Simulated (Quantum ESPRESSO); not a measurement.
# Cu3N: valence-band photoemission, part 9 of 20

What would valence photoemission of Cu3N look like, and what sets its shape?

Quantum ESPRESSO 7.5; DFT, PBEsol, plane waves, ultrasoft GBRV pseudopotentials, scalar-relativistic (the session's first sound run).

So far. Step 2 (The base run: self-consistent run): The run ends at a pressure of -4.01 GPa. Step 6 (With a Hubbard U: self-consistent run): The run ends at a pressure of 1.62 GPa.

The database entry behind the starting cell differs from later determinations by our own check (0.1 to 0.3 % short, probably kX units), so it need not match the best structure at ambient conditions.

**10. With LDA: self-consistent run**

This step: DFT, LDA, plane waves, ultrasoft GBRV pseudopotentials, scalar-relativistic (Quantum ESPRESSO 7.5).

The run is repeated with LDA on the same cell, to see how much the levels hang on the functional.

Contents of scf.in:

```
&control
  calculation = 'scf'
  prefix = 'pes'
  outdir = './tmp'
  pseudo_dir = './pp'
  tprnfor = .true.
  tstress = .true.
/
&system
  ibrav = 0
  nat = 4
  ntyp = 3
  ecutwfc = 40.0
  ecutrho = 200.0
  occupations = 'smearing'
  nbnd = 44
  smearing = 'fd'
  degauss = 0.00147
  nspin = 2
  starting_magnetization(1) = 0.032
  starting_magnetization(2) = -0.032
/
&electrons
  conv_thr = 2.4e-08
  mixing_beta = 0.3
  electron_maxstep = 120
/
ATOMIC_SPECIES
Cu 63.5460 cu_lda_v1.2.uspp.F.UPF
Cu1 63.5460 cu_lda_v1.2.uspp.F.UPF
N 14.0070 n_lda_v1.2.uspp.F.UPF
CELL_PARAMETERS angstrom
 3.807000000 0.000000000 0.000000000
 0.000000000 3.807000000 0.000000000
 0.000000000 0.000000000 3.807000000
ATOMIC_POSITIONS crystal
Cu 0.000000000 0.000000000 0.500000000
Cu1 0.000000000 0.500000000 0.000000000
Cu 0.500000000 0.000000000 0.000000000
N 0.000000000 0.000000000 0.000000000
K_POINTS automatic
8 8 8 0 0 0
```

On the command line:

```console
$ OMP_NUM_THREADS=1 mpirun -n 4 pw.x -nk 4 -in scf.in > scf.out
```

The program printed:

```text
[banner, memory and clock lines left out]
Program PWSCF v.7.5 starts

          URL

     Message from routine setup:
     using ibrav=0 with symmetry is DISCOURAGED, use correct ibrav instead

     G-vector sticks info

     bravais-lattice index     =            0
     lattice parameter (alat)  =       7.1942  a.u.
     unit-cell volume          =     372.3447 (a.u.)^3
     number of atoms/cell      =            4
     number of atomic types    =            3
     number of electrons       =        62.00
     number of Kohn-Sham states=           44
     kinetic-energy cutoff     =      40.0000  Ry
     charge density cutoff     =     200.0000  Ry
     scf convergence threshold =      2.4E-08
     mixing beta               =       0.3000
     number of iterations used =            8  plain     mixing
     Exchange-correlation= SLA  PZ   NOGX NOGC
                           (   1   1   0   0   0   0   0)

     celldm(1)=   7.194187  celldm(2)=   0.000000  celldm(3)=   0.000000
     celldm(4)=   0.000000  celldm(5)=   0.000000  celldm(6)=   0.000000

     crystal axes: (cart. coord. in units of alat)
               a(1) = (   1.000000   0.000000   0.000000 )
               a(2) = (   0.000000   1.000000   0.000000 )
               a(3) = (   0.000000   0.000000   1.000000 )

     reciprocal axes: (cart. coord. in units 2 pi/alat)
               b(1) = (  1.000000  0.000000  0.000000 )
               b(2) = (  0.000000  1.000000  0.000000 )
               b(3) = (  0.000000  0.000000  1.000000 )

     PseudoPot. # 1 for Cu read from file:
     ./pp/cu_lda_v1.2.uspp.F.UPF
     Pseudo is Ultrasoft + core correction, Zval = 19.0
     Generated by new atomic code, or converted to UPF format
     Using radial grid of  867 points,  6 beta functions with:
                l(1) =   0
                l(2) =   0
                l(3) =   1
                l(4) =   1
                l(5) =   2
                l(6) =   2
     Q(r) pseudized with  8 coefficients,  rinner =    1.150   1.150   1.150
                                                       1.150   1.150

     PseudoPot. # 2 for Cu read from file:
     ./pp/cu_lda_v1.2.uspp.F.UPF
     Pseudo is Ultrasoft + core correction, Zval = 19.0
     Generated by new atomic code, or converted to UPF format
     Using radial grid of  867 points,  6 beta functions with:
                l(1) =   0
                l(2) =   0
                l(3) =   1
                l(4) =   1
                l(5) =   2
                l(6) =   2
     Q(r) pseudized with  8 coefficients,  rinner =    1.150   1.150   1.150
                                                       1.150   1.150

     PseudoPot. # 3 for N  read from file:
     ./pp/n_lda_v1.2.uspp.F.UPF
     Pseudo is Ultrasoft + core correction, Zval =  5.0
     Generated by new atomic code, or converted to UPF format
     Using radial grid of  729 points,  4 beta functions with:
                l(1) =   0
                l(2) =   0
                l(3) =   1
                l(4) =   1
     Q(r) pseudized with  8 coefficients,  rinner =    0.900   0.900   0.900

     atomic species   valence    mass     pseudopotential
     Cu               19.00    63.54600     Cu( 1.00)
     Cu1              19.00    63.54600     Cu( 1.00)
     N                 5.00    14.00700     N ( 1.00)

     Starting magnetic structure
     atomic species   magnetization
     Cu              0.032
     Cu1            -0.032
     N               0.000

     16 Sym. Ops., with inversion, found

   Cartesian axes

     site n.     atom                  positions (alat units)
         1        Cu     tau(   1) = (   0.0000000   0.0000000   0.5000000  )
         2        Cu1    tau(   2) = (   0.0000000   0.5000000   0.0000000  )
         3        Cu     tau(   3) = (   0.5000000   0.0000000   0.0000000  )
         4        N      tau(   4) = (   0.0000000   0.0000000   0.0000000  )

     number of k points=    75  Fermi-Dirac smearing, width (Ry)=  0.0015
                       cart. coord. in units 2pi/alat
        k(    1) = (   0.0000000   0.0000000   0.0000000), wk =   0.0019531
        k(    2) = (   0.0000000   0.0000000   0.1250000), wk =   0.0078125
        k(    3) = (   0.0000000   0.0000000   0.2500000), wk =   0.0078125
        k(    4) = (   0.0000000   0.0000000   0.3750000), wk =   0.0078125
        k(    5) = (   0.0000000   0.0000000  -0.5000000), wk =   0.0039062
        k(    6) = (   0.0000000   0.1250000   0.1250000), wk =   0.0156250
        k(    7) = (   0.0000000   0.1250000   0.2500000), wk =   0.0156250
        k(    8) = (   0.0000000   0.1250000   0.3750000), wk =   0.0156250
        k(    9) = (   0.0000000   0.1250000  -0.5000000), wk =   0.0078125
        k(   10) = (   0.0000000   0.2500000   0.2500000), wk =   0.0156250
        k(   11) = (   0.0000000   0.2500000   0.3750000), wk =   0.0156250
        k(   12) = (   0.0000000   0.2500000  -0.5000000), wk =   0.0078125
        k(   13) = (   0.0000000   0.3750000   0.3750000), wk =   0.0156250
        k(   14) = (   0.0000000   0.3750000  -0.5000000), wk =   0.0078125
        k(   15) = (   0.0000000  -0.5000000  -0.5000000), wk =   0.0039062
        k(   16) = (   0.1250000   0.1250000   0.1250000), wk =   0.0156250
[...]
k(   68) = (   0.2500000   0.3750000   0.2500000), wk =   0.0156250
        k(   69) = (   0.2500000  -0.5000000   0.2500000), wk =   0.0078125
        k(   70) = (   0.3750000   0.2500000   0.3750000), wk =   0.0156250
        k(   71) = (   0.3750000  -0.5000000   0.2500000), wk =   0.0156250
        k(   72) = (  -0.5000000   0.2500000   0.3750000), wk =   0.0156250
        k(   73) = (  -0.5000000   0.2500000  -0.5000000), wk =   0.0039062
        k(   74) = (   0.3750000  -0.5000000   0.3750000), wk =   0.0078125
        k(   75) = (  -0.5000000   0.3750000  -0.5000000), wk =   0.0039062

     Dense  grid:    17845 G-vectors     FFT dimensions: (  36,  36,  36)

     Smooth grid:    12797 G-vectors     FFT dimensions: (  30,  30,  30)

     Check: negative core charge=   -0.000001
     Generating pointlists ...
     new r_m :   0.2063 (alat units)  1.4838 (a.u.) for type    1
     new r_m :   0.2063 (alat units)  1.4838 (a.u.) for type    2
     new r_m :   0.2063 (alat units)  1.4838 (a.u.) for type    3

     Initial potential from superposition of free atoms

     starting charge      59.0000, renormalised to      62.0000
     Starting wfcs are   43 randomized atomic wfcs +    1 random wfcs

     per-process dynamical memory:    68.5 Mb

     Self-consistent Calculation

     iteration #  1     ecut=    40.00 Ry     beta= 0.30
     Davidson diagonalization with overlap
     ethr =  1.00E-02,  avg # of iterations =  5.3

     total energy              =   -1224.98861676 Ry
     estimated scf accuracy    <      17.52751678 Ry

     total magnetization       =     0.25 Bohr mag/cell
     absolute magnetization    =     0.86 Bohr mag/cell

     iteration #  2     ecut=    40.00 Ry     beta= 0.30
     Davidson diagonalization with overlap
     ethr =  1.00E-02,  avg # of iterations =  3.2

     total energy              =   -1230.30445092 Ry
     estimated scf accuracy    <       5.73924749 Ry

     total magnetization       =     0.00 Bohr mag/cell
     absolute magnetization    =     0.16 Bohr mag/cell

     iteration #  3     ecut=    40.00 Ry     beta= 0.30
     Davidson diagonalization with overlap
     ethr =  9.26E-03,  avg # of iterations =  1.0

     total energy              =   -1230.72380732 Ry
     estimated scf accuracy    <       0.57915406 Ry

     total magnetization       =     0.00 Bohr mag/cell
     absolute magnetization    =     0.20 Bohr mag/cell

     iteration #  4     ecut=    40.00 Ry     beta= 0.30
     Davidson diagonalization with overlap
     ethr =  9.34E-04,  avg # of iterations =  2.2

     total energy              =   -1230.71116024 Ry
     estimated scf accuracy    <       0.29337611 Ry

     total magnetization       =     0.00 Bohr mag/cell
     absolute magnetization    =     0.20 Bohr mag/cell

     iteration #  5     ecut=    40.00 Ry     beta= 0.30
     Davidson diagonalization with overlap
     ethr =  4.73E-04,  avg # of iterations =  1.2

     total energy              =   -1230.69717188 Ry
     estimated scf accuracy    <       0.08811904 Ry

     total magnetization       =     0.00 Bohr mag/cell
     absolute magnetization    =     0.14 Bohr mag/cell

     iteration #  6     ecut=    40.00 Ry     beta= 0.30
     Davidson diagonalization with overlap
     ethr =  1.42E-04,  avg # of iterations =  2.2

     total energy              =   -1230.70561719 Ry
     estimated scf accuracy    <       0.00425653 Ry

     total magnetization       =     0.00 Bohr mag/cell
     absolute magnetization    =     0.05 Bohr mag/cell

     iteration #  7     ecut=    40.00 Ry     beta= 0.30
     Davidson diagonalization with overlap
     ethr =  6.87E-06,  avg # of iterations =  4.9

     total energy              =   -1230.70779264 Ry
     estimated scf accuracy    <       0.00843638 Ry

     total magnetization       =    -0.00 Bohr mag/cell
     absolute magnetization    =     0.02 Bohr mag/cell

     iteration #  8     ecut=    40.00 Ry     beta= 0.30
     Davidson diagonalization with overlap
     ethr =  6.87E-06,  avg # of iterations =  1.2

     total energy              =   -1230.70585436 Ry
     estimated scf accuracy    <       0.00960542 Ry

     total magnetization       =    -0.00 Bohr mag/cell
     absolute magnetization    =     0.01 Bohr mag/cell

     iteration #  9     ecut=    40.00 Ry     beta= 0.30
     Davidson diagonalization with overlap
     ethr =  6.87E-06,  avg # of iterations =  1.2

     total energy              =   -1230.70611666 Ry
     estimated scf accuracy    <       0.00131560 Ry

     total magnetization       =    -0.00 Bohr mag/cell
     absolute magnetization    =     0.00 Bohr mag/cell

     iteration # 10     ecut=    40.00 Ry     beta= 0.30
     Davidson diagonalization with overlap
     ethr =  2.12E-06,  avg # of iterations =  1.9

     total energy              =   -1230.70620790 Ry
     estimated scf accuracy    <       0.00012643 Ry

     total magnetization       =    -0.00 Bohr mag/cell
     absolute magnetization    =     0.00 Bohr mag/cell

     iteration # 11     ecut=    40.00 Ry     beta= 0.30
     Davidson diagonalization with overlap
     ethr =  2.04E-07,  avg # of iterations =  2.1

     total energy              =   -1230.70619087 Ry
     estimated scf accuracy    <       0.00009740 Ry

     total magnetization       =    -0.00 Bohr mag/cell
     absolute magnetization    =     0.00 Bohr mag/cell

     iteration # 12     ecut=    40.00 Ry     beta= 0.30
     Davidson diagonalization with overlap
     ethr =  1.57E-07,  avg # of iterations =  1.7

     total energy              =   -1230.70619957 Ry
     estimated scf accuracy    <       0.00000344 Ry

     total magnetization       =    -0.00 Bohr mag/cell
     absolute magnetization    =     0.00 Bohr mag/cell

     iteration # 13     ecut=    40.00 Ry     beta= 0.30
     Davidson diagonalization with overlap
     ethr =  5.56E-09,  avg # of iterations =  2.5

     total energy              =   -1230.70620086 Ry
     estimated scf accuracy    <       0.00000004 Ry

     total magnetization       =    -0.00 Bohr mag/cell
     absolute magnetization    =     0.00 Bohr mag/cell

     iteration # 14     ecut=    40.00 Ry     beta= 0.30
     Davidson diagonalization with overlap
     ethr =  6.84E-11,  avg # of iterations =  3.4

     total energy              =   -1230.70620085 Ry
     estimated scf accuracy    <       0.00000021 Ry

     total magnetization       =    -0.00 Bohr mag/cell
     absolute magnetization    =     0.00 Bohr mag/cell

     iteration # 15     ecut=    40.00 Ry     beta= 0.30
     Davidson diagonalization with overlap
     ethr =  6.84E-11,  avg # of iterations =  3.0

     Magnetic moment per site  (integrated on atomic sphere of radius R)
     atom   1 (R=0.206)  charge= 16.3724  magn=  0.0000
     atom   2 (R=0.206)  charge= 16.3724  magn=  0.0000
     atom   3 (R=0.206)  charge= 16.3724  magn=  0.0000
     atom   4 (R=0.206)  charge=  4.1036  magn=  0.0000

     End of self-consistent calculation

     Number of k-points >= 100: set verbosity='high' to print the bands.

     the Fermi energy is    10.4948 ev

!    total energy              =   -1230.70620088 Ry
     estimated scf accuracy    <          7.8E-09 Ry
     smearing contrib. (-TS)   =      -0.00000286 Ry
     internal energy E=F+TS    =   -1230.70619802 Ry

     The total energy is F=E-TS. E is the sum of the following terms:
     one-electron contribution =   -1033.11057250 Ry
     hartree contribution      =     542.34233753 Ry
     xc contribution           =    -119.97236617 Ry
     ewald contribution        =    -619.96559687 Ry

     total magnetization       =    -0.00 Bohr mag/cell
     absolute magnetization    =     0.00 Bohr mag/cell

     convergence has been achieved in  15 iterations

     Forces acting on atoms (cartesian axes, Ry/au):

     atom    1 type  1   force =     0.00000000    0.00000000    0.00000000
     atom    2 type  2   force =     0.00000000    0.00000000    0.00000000
     atom    3 type  1   force =     0.00000000    0.00000000    0.00000000
     atom    4 type  3   force =     0.00000000    0.00000000    0.00000000

     Total force =     0.000000     Total SCF correction =     0.000000

     Computing stress (Cartesian axis) and pressure

          total   stress  (Ry/bohr**3)                   (kbar)     P=      -79.67
  -0.00054158   0.00000000   0.00000000          -79.67        0.00        0.00
   0.00000000  -0.00054167   0.00000000            0.00      -79.68        0.00
   0.00000000   0.00000000  -0.00054158            0.00        0.00      -79.67

     XML data file, charge density, pseudopotentials, collected wavefunctions

                                        0.00s GPU  (    1994 calls)
```

Run time: 47 s. Hardware: 4 MPI ranks of Intel Xeon Platinum 8488C (Sapphire Rapids), shared host; 3.1 min of CPU time.

Numbers from this step:

```yaml
free_energy: -16744.6109 eV
fermi_energy: 10.49 eV
pressure: -7.967 GPa
gap_on_the_k_mesh: 0.1711 eV
```

The run ends at a pressure of -7.97 GPa.

(Part 9 of 20 ends here.)

[Logs are printed without paths, hosts, clocks, repeated set-up lines and the standing remarks that a program may print on its own settings, such as how far it seeks lower states.]

[Hosts, paths, dates, database ids (printed as entryN), source tags and the programs' standing remarks are cut or masked in the printed files.]

[Maps of the electrostatic potential energy from the unnamed code leave out the sawtooth potential of an applied field or a dipole correction, so their vacuum need not be flat; work functions include it.]

[Peak lists hold at most the 14 tallest peaks of each spectrum; further lines can be left out.]
